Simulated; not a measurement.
**Collinear magnetic orders of EuFe2As2**

Wanted: the moments of EuFe2As2 and the energy of each order that was tried.

Calculated with an electronic-structure code; PBE with U = 6 eV on Eu f; plane-wave spin-polarised DFT, collinear, PAW, self-consistent single point; PAW set soft_1.

### Step 1. Set-up

Symmetry: Fmmm, No. 69, orthorhombic system. Conventional cell: a = 5.498 Å, b = 5.555 Å, c = 12.059 Å, α = 90.00°, β = 90.00°, γ = 90.00°. Nearest to Eu lie 8 As at 3.21 to 3.23 Å. Nearest to Fe lie 4 As at 2.38 Å. Nearest to As lie 4 Fe at 2.38 Å and 4 Eu at 3.21 to 3.23 Å. Farther neighbours are not listed.

### Step 2. Start 1: ferro +++

The first start has every moment pointing the same way.

input.yaml

```yaml
crystal:
  lattice:
    - [0.0, 2.7773, 6.0295]
    - [2.74915, 0.0, 6.0295]
    - [2.74915, 2.7773, 0.0]
  atoms:
    - { symbol: Eu, position: [0.0, 0.0, 0.0], spin: 7.0 }
    - { symbol: Fe, position: [0.75, 0.75, 0.75], spin: 2.8 }
    - { symbol: Fe, position: [0.25, 0.25, 0.25], spin: 2.8 }
    - { symbol: As, position: [0.3632, 0.3632, 0.6368] }
    - { symbol: As, position: [0.6368, 0.6368, 0.3632] }
magnetization:
  spin_polarized: true
kpoints:
  mp_grid: { grid: [8, 8, 8] }
hamiltonian:
  xc: pbe
  hubbard:
    sites: [{ species: Eu, l: f, u_eff: 6.0 }]
    projectors: ortho-atomic
  pseudopotentials: { kind: paw, paw: { folder: soft_1 } }
scf:
  occupations: { method: fermi_dirac, width: 0.05 }
  lower_state_search: "off"
checkpoint:
  write: ground.run
  compress: false
  write_wavefunctions: false
  write_every: 100000
```

Run with:

```console
$ dft run input.yaml --threads 4 --pin off --max-ram 8192MiB --backend cpu --events-out ev --progress --plain --runs-dir out
```

Numbers of over 12 decimals in the logs are rounded to 6 here.

Output:

```text
Engine: dft, x86_64-unknown-linux-gnu
Pseudopotentials: kind: paw
Pseudopotential: Eu, paw, valence charge 17, recommended cutoff 420 eV (normal), soft_1/Eu.paw
Pseudopotential: Fe, paw, valence charge 16, recommended cutoff 420 eV (normal), soft_1/Fe.paw
Pseudopotential: As, paw, valence charge 15, recommended cutoff 420 eV (normal), soft_1/As.paw
Functional definition: PBE
  parameter kappa = 0.804
  parameter beta = 0.066725
  exchange = pbe_x(kappa = kappa, mu = beta*pi^2/3)
  correlation = pbe_c(beta = beta)
Crystal: 5 atoms, lattice volume = 92.073 Å³
Basis set: ecut = 420 eV, 1805 PW (Γ)
Bands: 55, of which v1, the nominal top of the filled ones, is band 40 counted from 1 (39 counted from 0)
Symmetry: 8 space group operations
Space group: Fmmm (ITA 69), of the structure as read, at distance tolerance 4.5e-5 Å
Magnetic group: BNS 69.521 (UNI 619), of the structure as read, at distance tolerance 4.5e-5 Å
k-points: 95 of 512
Non-local potential: Eu, projectors of the file, l = 0: 3, l = 1: 2, l = 2: 2, l = 3: 3
Non-local potential: Fe, projectors of the file, l = 0: 3, l = 1: 2, l = 2: 3, l = 3: 1
Non-local potential: As, projectors of the file, l = 0: 2, l = 1: 2, l = 2: 3, l = 3: 1
PAW form: soft (Blöchl's): semilocal exchange-correlation on the pseudo side does not see the compensation charge
PAW one-centre angular grid: Eu, 590 points (default); XC on 64 Gauss nodes
PAW one-centre angular grid: Fe, 590 points (default); XC on 64 Gauss nodes
PAW one-centre angular grid: As, 590 points (default); XC on 64 Gauss nodes
Initial density: superposition of atomic densities (chi_scale 0.1, normalization cell)
Starting moments: Σ|m| = 12.6 μB on 3 of 5 sites
Initial wavefunctions: pseudopotential atomic-orbital guess
Functional: x = pbe(κ = 0.804, μ = 0.219515), c = pbe(β = 0.066725)
SCF iter   1: F=—  HF=-27440.732749 eV  |F-HF|=—  |Δ(HF+E_count)|=         —  Δρ=1.91e-1 (↑1.91e-1 ↓1.61e-1)  dr2=9.86e0  dr2_m=2.48e1  M=10.874 μB ∫|m|=11.201 μB  β_m=0.30  ethr=3.10e-3  ⟨swp⟩=5.7  Hψ=35440  notcnv=0  defer=7
preconditioner: auto → Kerker (q_TF=auto, 2.660 Å⁻¹)  [metal: Δε(μ)=0.003 eV  Ē_g=10.288 eV  σ=0.050 eV  W_gap=0.02  n_scr=32 (ndim 8)  ℏωp=24.8 eV  f_vac=0.000  D(μ)=6.29/eV (n_scr^D=62)]
spin=Collinear: Kerker preconditioning applied to the charge; magnetization (m = ρ↑ − ρ↓) channel mixes plain (no charge-response kernel on spin).
SCF iter   2: F=—  HF=-27441.447124 eV  |F-HF|=—  |Δ(HF+E_count)|=   7.14e-1  Δρ=1.34e-1 (↑1.34e-1 ↓1.02e-1)  dr2=1.75e0  dr2_m=1.14e1  M=11.498 μB ∫|m|=11.788 μB  β_m=0.30  ethr=3.10e-3  ⟨swp⟩=3.5  Hψ=20328  notcnv=0  defer=944
SCF iter   3: F=—  HF=-27441.975937 eV  |F-HF|=—  |Δ(HF+E_count)|=   5.29e-1  Δρ=9.04e-2 (↑9.04e-2 ↓7.61e-2)  dr2=1.66e0  dr2_m=5.72e0  M=11.000 μB ∫|m|=11.376 μB  β_m=0.30  ethr=2.22e-3  ⟨swp⟩=3.2  Hψ=17488  notcnv=0  defer=1037
SCF iter   4: F=—  HF=-27442.097399 eV  |F-HF|=—  |Δ(HF+E_count)|=   1.21e-1  Δρ=5.61e-2 (↑4.95e-2 ↓5.61e-2)  dr2=2.10e-1  dr2_m=2.34e0  M=11.153 μB ∫|m|=11.520 μB  β_m=0.30  ethr=2.10e-3  ⟨swp⟩=3.1  Hψ=18600  notcnv=0  defer=998
SCF iter   5: F=—  HF=-27442.331066 eV  |F-HF|=—  |Δ(HF+E_count)|=   2.34e-1  Δρ=5.02e-2 (↑5.02e-2 ↓3.81e-2)  dr2=1.54e-1  dr2_m=1.64e0  M=11.223 μB ∫|m|=11.599 μB  β_m=0.30  ethr=2.65e-4  ⟨swp⟩=3.6  Hψ=21956  notcnv=0  defer=996
SCF iter   6: F=—  HF=-27442.319869 eV  |F-HF|=—  |Δ(HF+E_count)|=   1.12e-2  Δρ=2.87e-2 (↑2.59e-2 ↓2.87e-2)  dr2=1.93e-2  dr2_m=6.27e-1  M=11.196 μB ∫|m|=11.583 μB  β_m=0.30  ethr=1.95e-4  ⟨swp⟩=3.7  Hψ=20625  notcnv=0  defer=995
SCF iter   7: F=—  HF=-27442.362327 eV  |F-HF|=—  |Δ(HF+E_count)|=   4.25e-2  Δρ=2.08e-2 (↑1.96e-2 ↓2.08e-2)  dr2=1.93e-2  dr2_m=3.43e-1  M=11.077 μB ∫|m|=11.491 μB  β_m=0.30  ethr=2.45e-5  ⟨swp⟩=2.5  Hψ=18812  notcnv=0  defer=993
SCF iter   8: F=—  HF=-27442.384997 eV  |F-HF|=—  |Δ(HF+E_count)|=   2.27e-2  Δρ=1.49e-2 (↑1.46e-2 ↓1.49e-2)  dr2=6.51e-3  dr2_m=1.83e-1  M=11.057 μB ∫|m|=11.478 μB  β_m=0.30  ethr=2.45e-5  ⟨swp⟩=1.8  Hψ=10763  notcnv=0  defer=993
Mixer restart at iter 8: flushing history
spin-set hold released at iteration 8 (site moments contracting): the magnetisation degrees of freedom join the quasi-Newton model from the next iteration; the mixer history was flushed
SCF iter   9: F=—  HF=-27442.397056 eV  |F-HF|=—  |Δ(HF+E_count)|=   1.21e-2  Δρ=1.08e-2 (↑1.08e-2 ↓1.06e-2)  dr2=2.08e-3  dr2_m=9.64e-2  M=11.033 μB ∫|m|=11.461 μB  β_m=0.65  ethr=8.23e-6  ⟨swp⟩=2.2  Hψ=16208  notcnv=0  defer=993
[...]
SCF iter  70: F=—  HF=-27442.411229 eV  |F-HF|=—  |Δ(HF+E_count)|=   8.52e-4  Δρ=2.43e-3 (↑2.43e-3 ↓1.85e-3)  dr2=5.07e-4  dr2_m=3.63e-3  M=10.980 μB ∫|m|=11.430 μB  β_m=0.02  ethr=2.00e-7  ⟨swp⟩=2.0  Hψ=13330  notcnv=0  defer=958
SCF iter  71: F=—  HF=-27442.412725 eV  |F-HF|=—  |Δ(HF+E_count)|=   1.50e-3  Δρ=2.18e-3 (↑2.18e-3 ↓1.71e-3)  dr2=3.49e-4  dr2_m=2.99e-3  M=10.898 μB ∫|m|=11.352 μB  ethr=2.00e-7  ⟨swp⟩=9.6  Hψ=67467  notcnv=0
Mixer restart at iter 71: flushing history
iteration 71: the SCF's residuals had fallen too slowly under its mixing. It goes on by minimising its free energy, and can end on another state than longer mixing would; under `scf.algorithm: density_mixing` no SCF does so, but by `scf.convergence.dm_fallback`
SCF iter  72: F=—  HF=-27442.508482 eV  |F-HF|=—  |Δ(HF+E_count)|=   9.58e-2  Δρ=4.30e-3 (↑3.70e-3 ↓4.30e-3)  dr2=6.36e-3  dr2_m=1.31e-2  M=8.784 μB ∫|m|=9.200 μB  ethr=2.00e-7  ⟨swp⟩=7.5  Hψ=90188  notcnv=0
SCF iter  73: F=—  HF=-27442.514310 eV  |F-HF|=—  |Δ(HF+E_count)|=   5.83e-3  Δρ=2.53e-3 (↑1.92e-3 ↓2.53e-3)  dr2=1.30e-3  dr2_m=4.08e-3  M=8.658 μB ∫|m|=9.030 μB  ethr=2.00e-7  ⟨swp⟩=6.4  Hψ=66952  notcnv=0
SCF iter  74: F=—  HF=-27442.517124 eV  |F-HF|=—  |Δ(HF+E_count)|=   2.81e-3  Δρ=2.77e-4 (↑1.03e-4 ↓2.77e-4)  dr2=1.52e-4  dr2_m=2.22e-5  M=8.459 μB ∫|m|=8.784 μB  ethr=2.00e-7  ⟨swp⟩=5.5  Hψ=58341  notcnv=0
SCF iter  75: F=—  HF=-27442.517125 eV  |F-HF|=—  |Δ(HF+E_count)|=   5.09e-7  Δρ=2.18e-5 (↑2.18e-5 ↓2.02e-5)  dr2=1.01e-6  dr2_m=2.14e-7  M=8.453 μB ∫|m|=8.775 μB  ethr=1.92e-7  ⟨swp⟩=4.5  Hψ=53992  notcnv=0
SCF iter  76: F=—  HF=-27442.517125 eV  |F-HF|=—  |Δ(HF+E_count)|=   1.52e-7  Δρ=6.56e-6 (↑6.56e-6 ↓1.72e-6)  dr2=3.36e-8  dr2_m=8.92e-9  M=8.451 μB ∫|m|=8.773 μB  ethr=1.27e-10  ⟨swp⟩=4.0  Hψ=39656  notcnv=0
SCF iter  77: F=-27442.517125 eV  HF=-27442.517125 eV  |F-HF|=2.75e-9  |Δ(HF+E_count)|=   6.64e-9  Δρ=2.87e-6 (↑1.66e-6 ↓2.87e-6)  dr2=2.31e-9  dr2_m=3.93e-9  M=8.451 μB ∫|m|=8.773 μB  ethr=4.25e-11  ⟨swp⟩=1.9  Hψ=30568  notcnv=0
SCF iter  78: F=-27442.517125 eV  HF=-27442.517125 eV  |F-HF|=2.76e-9  |Δ(HF+E_count)|=    0.00e0  Δρ=2.87e-6 (↑1.66e-6 ↓2.87e-6)  dr2=2.33e-9  dr2_m=3.92e-9  M=8.451 μB ∫|m|=8.773 μB  ethr=2.93e-12  ⟨swp⟩=2.3  Hψ=35495  notcnv=0
SCF 1 converged in 78 iterations: F = -27442.517125 eV  dr2 = 2.33e-9
  greatest PAW one-centre occupation: 1.000 electrons in one spin orbital (limit 2), on the Eu atom at site 0 (counted from 0), in its partial waves of l = 0
SCF converged after 78 iterations
Magnetization: 8.4512 μB (43.7256 up, 35.2744 down)
Absolute magnetization: 8.7702 μB (∫|ρ↑−ρ↓|, with the PAW one-centre terms)
Spin contamination: 0.0494 ħ² per cell (⟨S²⟩ above its minimum at these occupations)
Per-site moments (μB) at R_I (Å): [(6.932284, 1.322527), (0.701005, 0.983209), (0.701005, 0.983209), (-0.052399, 0.983209), (-0.052399, 0.983209)]
Free energy (F): -27442.517125 eV
Harris-Foulkes:  -27442.517125 eV  (|F-HF|=2.76e-9)
Internal energy: -27442.474147 eV  (E = F + TS)
E sigma→0 (E₀):  -27442.495636 eV
Entropy (-TS):   -0.042978 eV (-8.596 meV/atom)
Fermi energy:    13.526557 eV
--- Per-component energies (eV) ---
  E_band       = -923.880498
  E_kinetic    = 1153.589315
  E_local      = -11509.681411  (includes V_loc(G=0)·N_el)
  E_nonlocal   = 476.275992
  E_hartree    = 5406.136829
  E_xc         = -509.480564
  E_vxc        = -604.179699  (∫ρ·V_xc dr)
  E_hubbard    = 0.208462  (on-site DFT+U / exact-exchange correction)
  E_vhub       = -20.444989  (the Hubbard potential's part of the band-sum identity)
  E_paw        = -13261.843142  (= ΣΔE_a)
  E_vpaw       = -1231.706058  (= ΣTr[D̂ρ^β])
  E_aug_tail   = -0.002119  (compensation charges beyond the density's cutoff)
  E_ewald      = -9197.677509
  E_smearing   = -0.042978  (= −TS)
  E_closure    = -0.000000  (closes the sum)
  Σ components = -27442.517125   (vs F -27442.517125, Δ=0.00e0)
--- Band table (eV; the first three rows and the last of 190) ---
  k-point 0 ↑: bands = [... 36 lower, 11.6817, 11.6874, 12.2867, 12.6934, 13.0369, 13.0429, 13.0866, 13.5853, ... 11 higher]
  k-point 1 ↑: bands = [... 36 lower, 11.6573, 11.6940, 12.3453, 12.5704, 12.9494, 12.9787, 13.0157, 13.5227, ... 11 higher]
  k-point 2 ↑: bands = [... 36 lower, 11.6863, 11.7232, 12.2896, 12.5766, 12.7022, 12.7689, 12.8327, 13.3066, ... 11 higher]
  k-point 94 ↓: bands = [... 36 lower, 14.0179, 14.3572, 15.2278, 16.0176, 16.0854, 17.1329, 18.6819, 18.8065, ... 11 higher]
Occupation matrices written to <dir>
```

Elapsed: 3.2 min, on 4 threads of Intel Xeon Platinum 8375C at 2.90GHz (Ice Lake), shared host; peak memory 2.8 GiB; 12 min of CPU time.

In the SCF lines HF is the Harris–Foulkes energy and dr2 the Hartree energy of the density residual, in eV; the loop may stop once dr2 is under the threshold and the program's other checks hold. Hψ counts applications of the Hamiltonian.

Site moment by atom:

| atom | site moment (μB) |
| --- | --- |
| Eu1 | 6.93 |
| Fe2 | 0.70 |
| Fe3 | 0.70 |
| As4 | -0.05 |
| As5 | -0.05 |

The run ends ferromagnetic, with moments up to 6.93 μB.

### Step 3. Run 2 (antiferro q=(0,0,1/2) +−+−−+)

Wavevectors q are in fractions of the reciprocal vectors of the first cell as typed.

Now an order with opposed moments, at the same cutoff and smearing.

The cell is doubled to 10 atoms to hold this order.

input.yaml, the sections that differ from step 2:

```yaml
crystal:
  lattice:
    - [0.0, 2.7773, 6.0295]
    - [2.74915, 0.0, 6.0295]
    - [5.4983, 5.5546, 0.0]
  atoms:
    - { symbol: Eu, position: [0.0, 0.0, 0.0], spin: 7.0 }
    - { symbol: Eu, position: [0.0, 0.0, 0.5], spin: -7.0 }
    - { symbol: Fe, position: [0.75, 0.75, 0.375], spin: 2.8 }
    - { symbol: Fe, position: [0.75, 0.75, 0.875], spin: -2.8 }
    - { symbol: Fe, position: [0.25, 0.25, 0.125], spin: -2.8 }
    - { symbol: Fe, position: [0.25, 0.25, 0.625], spin: 2.8 }
    - { symbol: As, position: [0.3632, 0.3632, 0.3184] }
    - { symbol: As, position: [0.3632, 0.3632, 0.8184] }
    - { symbol: As, position: [0.6368, 0.6368, 0.1816] }
    - { symbol: As, position: [0.6368, 0.6368, 0.6816] }
kpoints:
  mp_grid: { grid: [8, 8, 4] }
# magnetization, hamiltonian, scf, checkpoint: as in step 2
```

Output:

```text
[...]
Crystal: 10 atoms, lattice volume = 184.146 Å³
Basis set: ecut = 420 eV, 3603 PW (Γ)
Bands: 110, of which v1, the nominal top of the filled ones, is band 79 counted from 1 (78 counted from 0)
Symmetry: 2 space group operations
[...]
k-points: 132 of 256
[...]
Starting moments: Σ|m| = 25.2 μB on 6 of 10 sites
Starting magnetic order: antiferromagnet; a translation exchanges its spin sublattices: spin-degenerate at every k-point
[...]
SCF iter   1: F=—  HF=-54882.180577 eV  |F-HF|=—  |Δ(HF+E_count)|=         —  Δρ=1.78e-1 (↑1.78e-1 ↓1.78e-1)  dr2=2.15e1  dr2_m=5.03e1  M=0.000 μB ∫|m|=22.016 μB  β_m=0.30  ethr=3.10e-3  ⟨swp⟩=5.7  Hψ=50267  notcnv=0  defer=194
[...]
SCF iter  21: F=-54885.194216 eV  HF=-54885.194216 eV  |F-HF|=1.41e-8  |Δ(HF+E_count)|=   2.19e-8  Δρ=2.22e-6 (↑2.22e-6 ↓2.22e-6)  dr2=2.22e-8  dr2_m=3.61e-9  M=0.000 μB ∫|m|=21.520 μB  ethr=2.94e-11  ⟨swp⟩=1.5  Hψ=35711  notcnv=0
SCF 1 converged in 21 iterations: F = -54885.194216 eV  dr2 = 2.22e-8
[...]
SCF converged after 21 iterations
an eigenvalue changed by more than its tolerance at an iteration that met the thresholds in force, so the SCF went on 1 time: the last check found none over its tolerance
Magnetization: 0.0000 μB (79.0000 up, 79.0000 down)
Absolute magnetization: 21.5259 μB (∫|ρ↑−ρ↓|, with the PAW one-centre terms)
[...]
Per-site moments (μB) at R_I (Å): [(6.926535, 1.322527), (-6.926535, 1.322527), (1.648167, 0.983209), (-1.648167, 0.983209), (-1.648167, 0.983209), (1.648167, 0.983209), (-0.021216, 0.983209), (0.021216, 0.983209), (0.021216, 0.983209), (-0.021216, 0.983209)]
Free energy (F): -54885.194216 eV
[...]
Internal energy: -54885.107621 eV  (E = F + TS)
E sigma→0 (E₀):  -54885.150918 eV
Entropy (-TS):   -0.086595 eV (-8.659 meV/atom)
Fermi energy:    13.643813 eV
[...]
Occupation matrices written to <dir>
```

The job ended after 76 s (4 threads; peak memory 3.8 GiB; 5 min of CPU time).

Site moment by atom:

| atom | site moment (μB) |
| --- | --- |
| Eu1 | 6.93 |
| Eu2 | -6.93 |
| Fe3 | 1.65 |
| Fe4 | -1.65 |
| Fe5 | -1.65 |
| Fe6 | 1.65 |
| As7 | -0.02 |
| As8 | 0.02 |
| As9 | 0.02 |
| As10 | -0.02 |

The run ends antiferromagnetic, with moments up to 6.93 μB, 16.0 meV an atom below the first run in free energy.

### Step 4. Start 3: antiferro q=(0,1/2,1/2) +−+−+−

The density is converged from the given moments; the state reached depends on that start.

This order needs a doubled cell of 10 atoms.

This run holds the same structure in another cell (b 6.627 → 13.253 Å, c 7.816 → 8.620 Å, α 73.0 → 25.7°, β 72.7 → 39.6°).

input.yaml, the sections that differ from step 3:

```yaml
crystal:
  lattice:
    - [0.0, 2.7773, 6.0295]
    - [5.4983, 0.0, 12.059]
    - [5.4983, 2.7773, 6.0295]
  atoms:
    - { symbol: Eu, position: [0.0, 0.0, 0.0], spin: 7.0 }
    - { symbol: Eu, position: [0.0, 0.5, 0.0], spin: -7.0 }
    - { symbol: Fe, position: [0.75, 0.0, 0.75], spin: 2.8 }
    - { symbol: Fe, position: [0.75, 0.5, 0.75], spin: -2.8 }
    - { symbol: Fe, position: [0.25, 0.0, 0.25], spin: 2.8 }
    - { symbol: Fe, position: [0.25, 0.5, 0.25], spin: -2.8 }
    - { symbol: As, position: [0.3632, 0.8632, 0.6368] }
    - { symbol: As, position: [0.3632, 0.3632, 0.6368] }
    - { symbol: As, position: [0.6368, 0.1368, 0.3632] }
    - { symbol: As, position: [0.6368, 0.6368, 0.3632] }
kpoints:
  mp_grid: { grid: [8, 4, 8] }
# magnetization, hamiltonian, scf, checkpoint: as in step 3
```

Output:

```text
[...]
Free energy (F): -54885.520361 eV
[...]
Internal energy: -54885.495395 eV  (E = F + TS)
E sigma→0 (E₀):  -54885.507878 eV
Entropy (-TS):   -0.024966 eV (-2.497 meV/atom)
Fermi energy:    13.587283 eV
[...]
Occupation matrices written to <dir>
[key lines of the parts left out:]
SCF converged after 17 iterations
Magnetization: 0.0000 μB (79.0000 up, 79.0000 down)
```

Wall time 38 s (4 threads); peak memory 2.7 GiB; 2.4 min of CPU time.

Site moment by atom:

| atom | site moment (μB) |
| --- | --- |
| Eu1 | 6.91 |
| Eu2 | -6.91 |
| Fe3 | 1.92 |
| Fe4 | -1.92 |
| Fe5 | 1.92 |
| Fe6 | -1.92 |
| As7 | 0.00 |
| As8 | 0.00 |
| As9 | 0.00 |
| As10 | 0.00 |

The run ends antiferromagnetic, with moments up to 6.91 μB, 48.6 meV an atom below the first run in free energy.

### Step 5. Start 4: antiferro q=(1/2,1/2,0) +−+−+−

A self-consistent run from these starting moments shows which magnetic state they lead to.

The cell is doubled to 10 atoms to hold this order.

This run holds the same structure in another cell (a 6.638 → 13.277 Å, b 13.253 → 12.676 Å, c 8.620 → 3.908 Å, α 25.7 → 72.0°, β 39.6 → 72.7°, γ 34.3 → 17.1°).

input.yaml, the sections that differ from step 4:

```yaml
crystal:
  lattice:
    - [0.0, 5.5546, 12.059]
    - [2.74915, 2.7773, 12.059]
    - [2.74915, 2.7773, 0.0]
  atoms:
    - { symbol: Eu, position: [0.0, 0.0, 0.0], spin: 7.0 }
    - { symbol: Eu, position: [0.5, 0.0, 0.0], spin: -7.0 }
    - { symbol: Fe, position: [0.0, 0.75, 0.75], spin: 2.8 }
    - { symbol: Fe, position: [0.5, 0.75, 0.75], spin: -2.8 }
    - { symbol: Fe, position: [0.0, 0.25, 0.25], spin: 2.8 }
    - { symbol: Fe, position: [0.5, 0.25, 0.25], spin: -2.8 }
    - { symbol: As, position: [0.0, 0.3632, 0.6368] }
    - { symbol: As, position: [0.5, 0.3632, 0.6368] }
    - { symbol: As, position: [0.0, 0.6368, 0.3632] }
    - { symbol: As, position: [0.5, 0.6368, 0.3632] }
kpoints:
  mp_grid: { grid: [4, 8, 8] }
# magnetization, hamiltonian, scf, checkpoint: as in step 4
```

Output:

```text
[...]
Crystal: 10 atoms, lattice volume = 184.146 Å³
Basis set: ecut = 420 eV, 3605 PW (Γ)
Bands: 110, of which v1, the nominal top of the filled ones, is band 79 counted from 1 (78 counted from 0)
Symmetry: 4 space group operations
[...]
k-points: 86 of 256
[...]
Starting moments: Σ|m| = 25.2 μB on 6 of 10 sites
[...]
Free energy (F): -54885.122689 eV
[...]
Internal energy: -54885.028682 eV  (E = F + TS)
E sigma→0 (E₀):  -54885.075685 eV
Entropy (-TS):   -0.094007 eV (-9.401 meV/atom)
Fermi energy:    13.587168 eV
[...]
Occupation matrices written to <dir>
[key lines of the parts left out:]
SCF converged after 21 iterations
Magnetization: 0.0000 μB (79.0000 up, 79.0000 down)
```

Wall time 49 s (4 threads); peak memory 2.9 GiB; 3.2 min of CPU time.

The run ends antiferromagnetic, with moments up to 6.93 μB, 8.84 meV an atom below the first run in free energy.

(Part 1 of 2 ends here.)

[Logs and program files are shortened in this print: banners, set-up blocks, solver, clock and traceback lines can be left out without a mark of their own.]

[Logs are printed without paths, hosts, clocks, repeated set-up lines and the standing remarks that a program may print on its own settings, such as how far it seeks lower states.]

[Hosts, paths, dates, database ids (printed as entryN), source tags and the programs' standing remarks are cut or masked in the printed files.]

[Where a cell is said to come from a database of computed structures, the database is the Materials Project.]
